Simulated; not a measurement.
# How fast states decay through LiCNO, part 2 of 3

Aim: the decay constants that govern tunnelling through LiCNO.

PBE DFT, plane waves, PAW files (the session's first sound run).

So far, decay constant at the filling level, zone centre (Å⁻¹): step 3 (complex bands, plane (001), k-mesh 8×8×8) 0.600.

## Step 5: Decaying states in the gap, plane (110), k-mesh 13×13×13

Level of this step: PBE DFT, plane waves, PAW files; complex bands by layer matching along the plane's normal.

The same for the (110) plane, at (0, 0), (-0.4688, 0.026) and (0.5, 0), to see how the decay depends on direction.

Input file input.yaml:

```yaml
crystal:
  lattice:
    - [5.1264757685, 0.0, 0.0]
    - [-2.108814913, 5.2901101423, 0.0]
    - [-1.0544074565, 2.6450550712, 1.6439881806]
  atoms:
    - { symbol: Li, position: [0.984223, 0.994741, 0.0] }
    - { symbol: C, position: [0.507614, 0.502538, 0.0] }
    - { symbol: "N", position: [0.75812, 0.58604, 0.0] }
    - { symbol: O, position: [0.250043, 0.416681, 0.0] }
kpoints:
  mp_grid: { grid: [13, 13, 13] }
scf:
  occupations: { method: fixed }
hamiltonian:
  xc: pbe
output:
  eigenvalues: true
  transmission:
    leads: [[0, 0]]
    kpoints: [[0.0, 0.0], [-0.4688, 0.026], [0.5, 0.0]]
    e_range: [-1.0, 5.81]
    de: 0.11
```

Command:

```sh
dft run input.yaml --threads 2 --pin off --max-ram 4096MiB --backend cpu --events-out ev --progress --plain --runs-dir out
```

Numbers of over 12 decimals in the logs are rounded to 6 here.

Log:

```text
[...]
Crystal: 4 atoms, lattice volume = 44.584 Å³
Basis set: ecut = 420 eV, 885 PW (Γ)
Bands: 13, of which v1, the nominal top of the filled ones, is band 9 counted from 1 (8 counted from 0)
Symmetry: 6 space group operations
[...]
k-points: 231 of 2197 (time reversal used)
[...]
SCF iter   1: F=—  HF=-1408.527553 eV  |F-HF|=—  |Δ(HF+E_count)|=         —  Δρ=2.81e-3  dr2=3.62e-3  ethr=1.77e-3  ⟨swp⟩=3.8  Hψ=14323  notcnv=0  defer=324
[...]
SCF iter   7: F=-1408.529705 eV  HF=-1408.529705 eV  |F-HF|=2.02e-8  |Δ(HF+E_count)|=   1.35e-6  Δρ=7.13e-6  dr2=7.98e-9  ethr=5.56e-10  ⟨swp⟩=4.0  Hψ=10949  notcnv=0
SCF 1 converged in 7 iterations: F = -1408.529705 eV  dr2 = 7.98e-9
[...]
transmission: 3 of 9 steps passed
transmission: 6 of 9 steps passed
transmission: 9 of 9 steps passed
SCF converged after 7 iterations
Free energy (F): -1408.529705 eV
[...]
Internal energy: -1408.529705 eV  (E = F + TS)
E sigma→0 (E₀):  -1408.529705 eV
Fermi energy:    1.699682 eV
[...]
--- Band table (eV; the first three rows and the last of 231) ---
  k-point 0: bands = [... 5 lower, -2.1514, -1.6540, 1.5485, 1.5485, 6.5137, 9.5748, 9.5748, 11.1406]
  k-point 1: bands = [... 5 lower, -2.2176, -1.6259, 1.2112, 1.4652, 7.0744, 9.2426, 9.5010, 11.6602]
  k-point 2: bands = [... 5 lower, -2.4341, -1.5859, 0.5762, 1.2226, 8.2743, 8.6595, 9.2715, 12.8291]
  k-point 230: bands = [... 5 lower, -2.2854, -2.2274, 1.6055, 1.6761, 7.0774, 9.2516, 9.3598, 11.8419]
--- Transmission ---
  basis      : 239 plane waves across, 3 finite elements along
  points     : 3, as listed
[...]
crystal 0  : Li1C1N1O1, at the sites [0, 0], period 1.6440 Å: whole cells are its period
[...]
channels       : 0.000000e0 a spin
[...]
slowest decay  : 0.4699 /Å at (0.0000, 0.0000)
```

Run time: 1.9 min. Hardware: 2 threads of Arm Neoverse N1, shared host; peak memory 0.65 GiB.

This step gave:

```yaml
fermi_energy: 1.700 eV
gap_on_the_k_mesh: 4.814 eV
level_to_which_the_leads_are_filled: 2.407 eV from the Fermi level
decay_constant_at_the_filling_level_zone_centre: 0.4699 Å⁻¹
decay_constant_at_the_filling_level_slowest_listed_point: 0.4699 Å⁻¹
```

K parallel (0, 0); values up to 1.5 1/Å, a degenerate pair printed once or twice; energies at which all values exceed this have no row. The Im kz of the slowest decaying states by energy, zero at the highest filled level on the SCF mesh:

```
energy (eV)  decay 1 (Å⁻¹)  decay 2 (Å⁻¹)  decay 3 (Å⁻¹)  decay 4 (Å⁻¹)
      -1.00          0.574          0.682           1.10           1.18
      -0.78          0.581          0.690           1.09           1.19
      -0.45          0.587          0.700           1.08           1.19
      -0.23          0.589          0.706           1.07           1.19
      -0.01          0.175          0.230          0.386          0.585
       0.10          0.229          0.279          0.542          0.556
       0.32          0.302          0.351          0.635          0.657
       0.65          0.373          0.425          0.606          0.724
       0.87          0.407          0.460          0.604          0.728
       1.20          0.443          0.502          0.602          0.733
       1.42          0.460          0.523          0.601          0.736
       1.64          0.471          0.540          0.601          0.739
       1.97          0.477          0.560          0.604          0.743
       2.19          0.476          0.570          0.607          0.745
       2.52          0.466          0.580          0.611          0.749
       2.74          0.454          0.585          0.615          0.751
       3.07          0.431          0.588          0.619          0.754
       3.29          0.412          0.589          0.621          0.756
       3.51          0.388          0.588          0.623          0.757
       3.84          0.345          0.585          0.624          0.759
       4.06          0.309          0.581          0.623          0.736
       4.39          0.238          0.574          0.621          0.685
       4.61          0.167          0.568          0.618          0.646
       4.94          0.557          0.579          0.612          0.756
       5.16          0.526          0.549          0.607          0.732
       5.49          0.426          0.534          0.592          0.598
       5.71          0.334          0.452          0.528          0.591
```

K parallel (-0.4688, 0.026); values up to 1.5 1/Å, a degenerate pair printed once or twice; energies at which all values exceed this have no row. Im kz of the slowest decaying states against energy, zero at the highest filled level on the SCF mesh:

```csv
energy (eV),decay 1 (Å⁻¹),decay 2 (Å⁻¹),decay 3 (Å⁻¹),decay 4 (Å⁻¹)
-1.000,0.58,0.659,0.966,1.22
-0.450,0.277,0.596,0.679,0.968
-0.010,0.412,0.598,0.693,0.964
0.540,0.350,0.496,0.638,0.707
0.980,0.429,0.535,0.640,0.718
1.530,0.474,0.564,0.655,0.730
1.970,0.483,0.575,0.670,0.738
2.520,0.473,0.579,0.688,0.747
2.960,0.452,0.575,0.700,0.752
3.510,0.412,0.564,0.710,0.747
3.950,0.367,0.550,0.692,0.715
4.500,0.285,0.525,0.611,0.715
5.050,0.128,0.488,0.506,0.710
5.490,0.368,0.387,0.528,0.702
```

K parallel (0.5, 0); values up to 1.5 1/Å, a degenerate pair printed once or twice; energies at which all values exceed this have no row. The Im kz of the slowest decaying states by energy, zero at the highest filled level on the SCF mesh:

```
energy (eV)  decay 1 (Å⁻¹)  decay 2 (Å⁻¹)  decay 3 (Å⁻¹)  decay 4 (Å⁻¹)
     -1.000          0.580          0.658          0.962           1.22
     -0.450          0.281          0.596          0.679          0.965
     -0.010          0.414          0.597          0.692          0.961
      0.540          0.347          0.497          0.638          0.707
      0.980          0.427          0.536          0.640          0.718
      1.530          0.473          0.564          0.655          0.730
      1.970          0.482          0.575          0.670          0.738
      2.520          0.472          0.579          0.689          0.747
      2.960          0.452          0.575          0.701          0.752
      3.510          0.412          0.564          0.711          0.745
      3.950          0.366          0.550          0.691          0.715
      4.500          0.284          0.525          0.609          0.716
      5.050          0.127          0.489          0.503          0.711
      5.490          0.375          0.385          0.523          0.703
```

At the listed wavevectors the last open channel is at -0.01 eV and the next at +4.83 eV on the grid. At +2.41 eV, the grid energy nearest the filling level (the middle of the gap on the SCF mesh), the slowest state at the listed wavevectors decays with κ = 0.470 Å⁻¹, its amplitude falling by e over 2.1 Å; the first such run, plane (001), gave 0.551 Å⁻¹.

## Step 6: Decay over the two-dimensional zone, plane (110), k-mesh 13×13×13

The listed points could miss the slowest state, so one energy near mid-gap is solved on a mesh of 8×16.

Changes to input.yaml since step 5:

```diff
@@ -18,6 +18,2 @@
   eigenvalues: true
-  transmission:
-    leads: [[0, 0]]
-    kpoints: [[0.0, 0.0], [-0.4688, 0.026], [0.5, 0.0]]
-    e_range: [-1.0, 5.81]
-    de: 0.11
+  transmission: { leads: [[0, 0]], kmesh: [8, 16], e_range: [2.41, 2.42], de: 0.05 }
```

Log:

```text
[...]
Crystal: 4 atoms, lattice volume = 44.584 Å³
Basis set: ecut = 420 eV, 885 PW (Γ)
Bands: 13, of which v1, the nominal top of the filled ones, is band 9 counted from 1 (8 counted from 0)
Symmetry: 6 space group operations
[...]
k-points: 231 of 2197 (time reversal used)
[...]
SCF iter   1: F=—  HF=-1408.527553 eV  |F-HF|=—  |Δ(HF+E_count)|=         —  Δρ=2.81e-3  dr2=3.62e-3  ethr=1.77e-3  ⟨swp⟩=3.8  Hψ=14323  notcnv=0  defer=324
[...]
SCF iter   7: F=-1408.529705 eV  HF=-1408.529705 eV  |F-HF|=2.02e-8  |Δ(HF+E_count)|=   1.35e-6  Δρ=7.13e-6  dr2=7.98e-9  ethr=5.56e-10  ⟨swp⟩=4.0  Hψ=10949  notcnv=0
SCF 1 converged in 7 iterations: F = -1408.529705 eV  dr2 = 7.98e-9
[...]
transmission: 24 of 198 steps passed
transmission: 48 of 198 steps passed
[...]
transmission: 198 of 198 steps passed
SCF converged after 7 iterations
Free energy (F): -1408.529705 eV
[...]
Internal energy: -1408.529705 eV  (E = F + TS)
E sigma→0 (E₀):  -1408.529705 eV
Fermi energy:    1.699682 eV
[...]
--- Band table (eV; the first three rows and the last of 231) ---
  k-point 0: bands = [... 5 lower, -2.1514, -1.6540, 1.5485, 1.5485, 6.5137, 9.5748, 9.5748, 11.1406]
  k-point 1: bands = [... 5 lower, -2.2176, -1.6259, 1.2112, 1.4652, 7.0744, 9.2426, 9.5010, 11.6602]
  k-point 2: bands = [... 5 lower, -2.4341, -1.5859, 0.5762, 1.2226, 8.2743, 8.6595, 9.2715, 12.8291]
  k-point 230: bands = [... 5 lower, -2.2854, -2.2274, 1.6055, 1.6761, 7.0774, 9.2516, 9.3598, 11.8419]
--- Transmission ---
  basis      : 239 plane waves across, 3 finite elements along
  points     : 66, standing for a mesh of 8 x 16
[...]
crystal 0  : Li1C1N1O1, at the sites [0, 0], period 1.6440 Å: whole cells are its period
[...]
channels       : 0.000000e0 a spin
[...]
slowest decay  : 0.4699 /Å at (0.0000, 0.0000)
```

It took 1.8 min on 2 threads; peak memory 0.56 GiB.

This step gave:

```yaml
least_decay_constant_on_the_mesh: 0.4699 Å⁻¹
```

Slowest decay constant (1/Å; 0 where a channel is open) over k1 and k2. At 2.4100 eV from the Fermi level.

Ten even steps from '0' (0.470) to '9' (0.572):
```
88889999
77778888
66666776
54445555
33223333
11111122
00000000
00000000
00000000
12211111
33333223
55555444
66776666
78888777
89999888
99999999
```
Columns: k1 (b1) from -0.5 to 0.375; rows upwards: k2 (b2) from -0.5 to 0.438.

The least value on the mesh is 0.470 Å⁻¹ at +2.41 eV. At that energy the listed points give about 0.470 Å⁻¹ by interpolation, so the mesh holds no clearly slower state.

## Step 7: Band edges under strain, strain -0.01

This step: PBE DFT, plane waves, PAW files.

The edges again under strain -0.01, with the ions at fixed fractions.

Input file input.yaml:

```yaml
crystal:
  lattice:
    - [3.2550965976, 0.0, 0.0]
    - [1.6275482988, 2.8189963452, 0.0]
    - [-1.6275482988, 0.9396654484, 4.7144333895]
  atoms:
    - { symbol: Li, position: [0.989482, 0.005259, 0.984223] }
    - { symbol: C, position: [0.005076, 0.497462, 0.507614] }
    - { symbol: "N", position: [0.17208, 0.41396, 0.75812] }
    - { symbol: O, position: [0.833362, 0.583319, 0.250043] }
kpoints:
  mp_grid: { grid: [8, 8, 8] }
  band_path: { path: [VBM, CBM], npoints: 30 }
scf:
  occupations: { method: fixed }
hamiltonian:
  xc: pbe
output:
  eigenvalues: true
```

Log:

```text
[...]
Crystal: 4 atoms, lattice volume = 43.260 Å³
Basis set: ecut = 420 eV, 861 PW (Γ)
Bands: 13, of which v1, the nominal top of the filled ones, is band 9 counted from 1 (8 counted from 0)
Symmetry: 6 space group operations
[...]
k-points: 65 of 512 (time reversal used)
[...]
SCF iter   1: F=—  HF=-1408.512487 eV  |F-HF|=—  |Δ(HF+E_count)|=         —  Δρ=3.17e-3  dr2=4.47e-3  ethr=1.77e-3  ⟨swp⟩=3.9  Hψ=4045  notcnv=0  defer=96
[...]
SCF iter   7: F=-1408.514637 eV  HF=-1408.514637 eV  |F-HF|=2.74e-8  |Δ(HF+E_count)|=   4.01e-7  Δρ=1.10e-5  dr2=3.59e-8  ethr=5.56e-10  ⟨swp⟩=5.2  Hψ=3236  notcnv=0
SCF 1 converged in 7 iterations: F = -1408.514637 eV  dr2 = 3.59e-8
[...]
NSCF: frozen V_eff on 32 k-points
[...]
SCF converged after 7 iterations
Free energy (F): -1408.514637 eV
[...]
Internal energy: -1408.514637 eV  (E = F + TS)
E sigma→0 (E₀):  -1408.514637 eV
Fermi energy:    1.938600 eV
[...]
--- Band table (eV; the first three rows and the last of 65) ---
  k-point 0: bands = [... 5 lower, -2.0169, -1.4156, 1.7784, 1.7784, 6.8394, 10.0112, 10.0112, 11.4888]
  k-point 1: bands = [... 5 lower, -2.0254, -1.5153, 1.8018, 1.8018, 6.8912, 9.9831, 9.9831, 11.5422]
  k-point 2: bands = [... 5 lower, -2.0459, -1.7672, 1.8582, 1.8582, 7.0071, 9.9132, 9.9132, 11.7278]
  k-point 64: bands = [... 5 lower, -2.9989, -1.4791, 0.5044, 0.7236, 7.9740, 8.9857, 11.6030, 13.4889]
```

Elapsed: 13 s, on 2 threads; peak memory 0.31 GiB.

This step gave:

```
free energy         : -1408.5146 eV
Fermi energy        : 1.939 eV
gap on the k-mesh   : 4.901 eV
gap on path         : 4.901 eV, by band count; negative where bands overlap
direct gap on path  : 5.061 eV
edge places on path : 0, 0.6664 1/A along the path
```

The electronic bands at the labelled points (eV, zero at the Fermi level (highest filled level under fixed occupations); v1 is the highest filled band, c1 the lowest empty one):

```
  point     v4     v3     v2     v1    c1    c2    c3
    VBM  -4.01  -4.01   0.00   0.00  5.21  7.88  7.88
halfway  -3.98  -3.71  -0.08  -0.08  5.07  7.97  7.97
    CBM  -3.96  -3.35  -0.16  -0.16  4.90  8.07  8.07
```

The electronic bands as a text plot (rows in eV, shown from -7.4 to 7.9 only; labels by their first letter):

```
    7.6 |+++
    6.9 |
    6.3 |
    5.7 |
    5.0 |++++++++++++++++++++++++++++++++++++++++++++++++++++++++
    4.4 |
    3.7 |
    3.1 |
    2.5 |
    1.8 |
    1.2 |
    0.6 |
   -0.1 |********************************************************
   -0.7 |
   -1.3 |
   -2.0 |
   -2.6 |
   -3.2 |                                   *********************
   -3.9 |********************************************************
   -4.5 |
   -5.2 |
   -5.8 |
   -6.4 |
   -7.1 |********************************************************
         V                                                      C
```

The searched edges give 4.90 eV, as on the mesh.

## Step 8: Complex bands under strain, strain -0.01

This step: PBE DFT, plane waves, PAW files; complex bands by layer matching along the plane's normal.

The complex bands of the strained cell.

Changes to input.yaml since step 7:

```diff
@@ -12,3 +12,2 @@
   mp_grid: { grid: [8, 8, 8] }
-  band_path: { path: [VBM, CBM], npoints: 30 }
 scf:
@@ -19 +18,6 @@
   eigenvalues: true
+  transmission:
+    leads: [[0, 0]]
+    kpoints: [[0.0, 0.0], [0.5, 0.0]]
+    e_range: [-1.0, 5.9]
+    de: 0.12
```

Log:

```text
[...]
Crystal: 4 atoms, lattice volume = 43.260 Å³
Basis set: ecut = 420 eV, 861 PW (Γ)
Bands: 13, of which v1, the nominal top of the filled ones, is band 9 counted from 1 (8 counted from 0)
Symmetry: 6 space group operations
[...]
k-points: 65 of 512 (time reversal used)
[...]
SCF iter   1: F=—  HF=-1408.512487 eV  |F-HF|=—  |Δ(HF+E_count)|=         —  Δρ=3.17e-3  dr2=4.47e-3  ethr=1.77e-3  ⟨swp⟩=3.9  Hψ=4045  notcnv=0  defer=96
[...]
SCF iter   7: F=-1408.514637 eV  HF=-1408.514637 eV  |F-HF|=2.74e-8  |Δ(HF+E_count)|=   4.01e-7  Δρ=1.10e-5  dr2=3.59e-8  ethr=5.56e-10  ⟨swp⟩=5.2  Hψ=3236  notcnv=0
SCF 1 converged in 7 iterations: F = -1408.514637 eV  dr2 = 3.59e-8
[...]
transmission: 7 of 14 steps passed
transmission: 14 of 14 steps passed
SCF converged after 7 iterations
Free energy (F): -1408.514637 eV
[...]
Internal energy: -1408.514637 eV  (E = F + TS)
E sigma→0 (E₀):  -1408.514637 eV
Fermi energy:    1.938600 eV
[...]
--- Band table (eV; the first three rows and the last of 65) ---
  k-point 0: bands = [... 5 lower, -2.0169, -1.4156, 1.7784, 1.7784, 6.8394, 10.0112, 10.0112, 11.4888]
  k-point 1: bands = [... 5 lower, -2.0254, -1.5153, 1.8018, 1.8018, 6.8912, 9.9831, 9.9831, 11.5422]
  k-point 2: bands = [... 5 lower, -2.0459, -1.7672, 1.8582, 1.8582, 7.0071, 9.9132, 9.9132, 11.7278]
  k-point 64: bands = [... 5 lower, -2.9989, -1.4791, 0.5044, 0.7236, 7.9740, 8.9857, 11.6030, 13.4889]
--- Transmission ---
  basis      : 85 plane waves across, 7 finite elements along
  points     : 2, as listed
[...]
crystal 0  : C1N1Li1O1, at the sites [0, 0], period 4.7144 Å: whole cells are its period
[...]
channels       : 0.000000e0 a spin
[...]
slowest decay  : 0.5525 /Å at (0.5000, 0.0000)
```

It took 14 s on 2 threads; peak memory 0.32 GiB.

This step gave:

| Quantity | Value |
| --- | --- |
| level to which the leads are filled | 2.450 eV from the Fermi level |
| decay constant at the filling level, zone centre | 0.6168 Å⁻¹ |
| decay constant at the filling level, slowest listed point | 0.5525 Å⁻¹ |

K parallel (0, 0); values up to 1.5 1/Å, a degenerate pair printed once or twice; energies at which all values exceed this have no row. Im kz of the slowest decaying states against energy, zero at the highest filled level on the SCF mesh:

```
energy (eV)  decay 1 (Å⁻¹)  decay 2 (Å⁻¹)  decay 3 (Å⁻¹)  decay 4 (Å⁻¹)
      -1.00          0.588          0.662              -              -
      -0.64          0.559          0.608              -              -
      -0.28          0.332          0.624           1.48              -
      -0.04          0.632           1.46              -              -
       0.08          0.280          0.635           1.45              -
       0.32          0.483          0.641           1.43              -
       0.68          0.615          0.646           1.39              -
       1.04          0.647          0.690           1.36              -
       1.40          0.645          0.741           1.32              -
       1.76          0.640          0.777           1.29              -
       2.12          0.630          0.803           1.25              -
       2.36          0.622          0.817           1.23              -
       2.72          0.605          0.832           1.19              -
       3.08          0.583          0.842           1.14           1.48
       3.44          0.553          0.848           1.10           1.45
       3.80          0.514          0.850           1.05           1.42
       4.16          0.457          0.848           1.00           1.39
       4.52          0.365          0.843          0.947           1.35
       4.76          0.245          0.837          0.905           1.33
       5.12          0.825          0.829           1.29              -
       5.48          0.429          0.712          0.807           1.26
       5.84          0.615          0.785           1.22              -
```

K parallel (0.5, 0); values up to 1.5 1/Å, a degenerate pair printed once or twice; energies at which all values exceed this have no row. Im kz of the slowest decaying states against energy, zero at the highest filled level on the SCF mesh:

```csv
energy (eV),decay 1 (Å⁻¹),decay 2 (Å⁻¹),decay 3 (Å⁻¹)
-1.00,0.276,0.446,-
-0.76,0.0511,0.481,-
-0.64,0.496,-,-
-0.40,0.520,-,-
-0.28,0.530,-,-
-0.04,0.233,0.548,-
0.08,0.289,0.555,-
0.32,0.364,0.568,-
0.44,0.391,0.573,-
0.68,0.434,0.583,-
0.80,0.451,0.586,-
1.04,0.479,0.593,-
1.16,0.491,0.595,-
1.40,0.510,0.599,-
1.64,0.525,0.600,-
1.76,0.531,0.601,-
2.00,0.541,0.600,-
2.12,0.545,0.600,-
2.36,0.551,0.597,-
2.48,0.553,0.595,-
2.72,0.555,0.590,-
2.84,0.555,0.587,-
3.08,0.554,0.580,-
3.20,0.553,0.576,1.50
3.44,0.550,0.567,1.48
3.68,0.544,0.555,1.46
3.80,0.541,0.548,1.45
4.04,0.532,0.534,1.42
4.16,0.525,0.527,1.41
4.40,0.506,0.516,1.39
4.52,0.496,0.509,1.38
4.76,0.471,0.495,1.36
4.88,0.456,0.486,1.34
5.12,0.422,0.468,1.32
5.24,0.400,0.457,1.31
5.48,0.344,0.434,1.28
5.60,0.301,0.421,1.27
5.84,0.276,0.391,1.25
```

At the listed wavevectors the last open channel is at -0.04 eV and the next at +5.00 eV on the grid. At +2.48 eV, the grid energy nearest the filling level (the middle of the gap on the SCF mesh), the slowest state at the listed wavevectors decays with κ = 0.552 Å⁻¹, its amplitude falling by e over 1.8 Å; the first such run, plane (001), gave 0.600 Å⁻¹ over as many of its listed wavevectors.

(Continued in part 3 of 3.)

[Logs are printed without paths, hosts, clocks, repeated set-up lines and the standing remarks that a program may print on its own settings, such as how far it seeks lower states.]

[Hosts, paths, dates, database ids (printed as entryN), source tags and the programs' standing remarks are cut or masked in the printed files.]
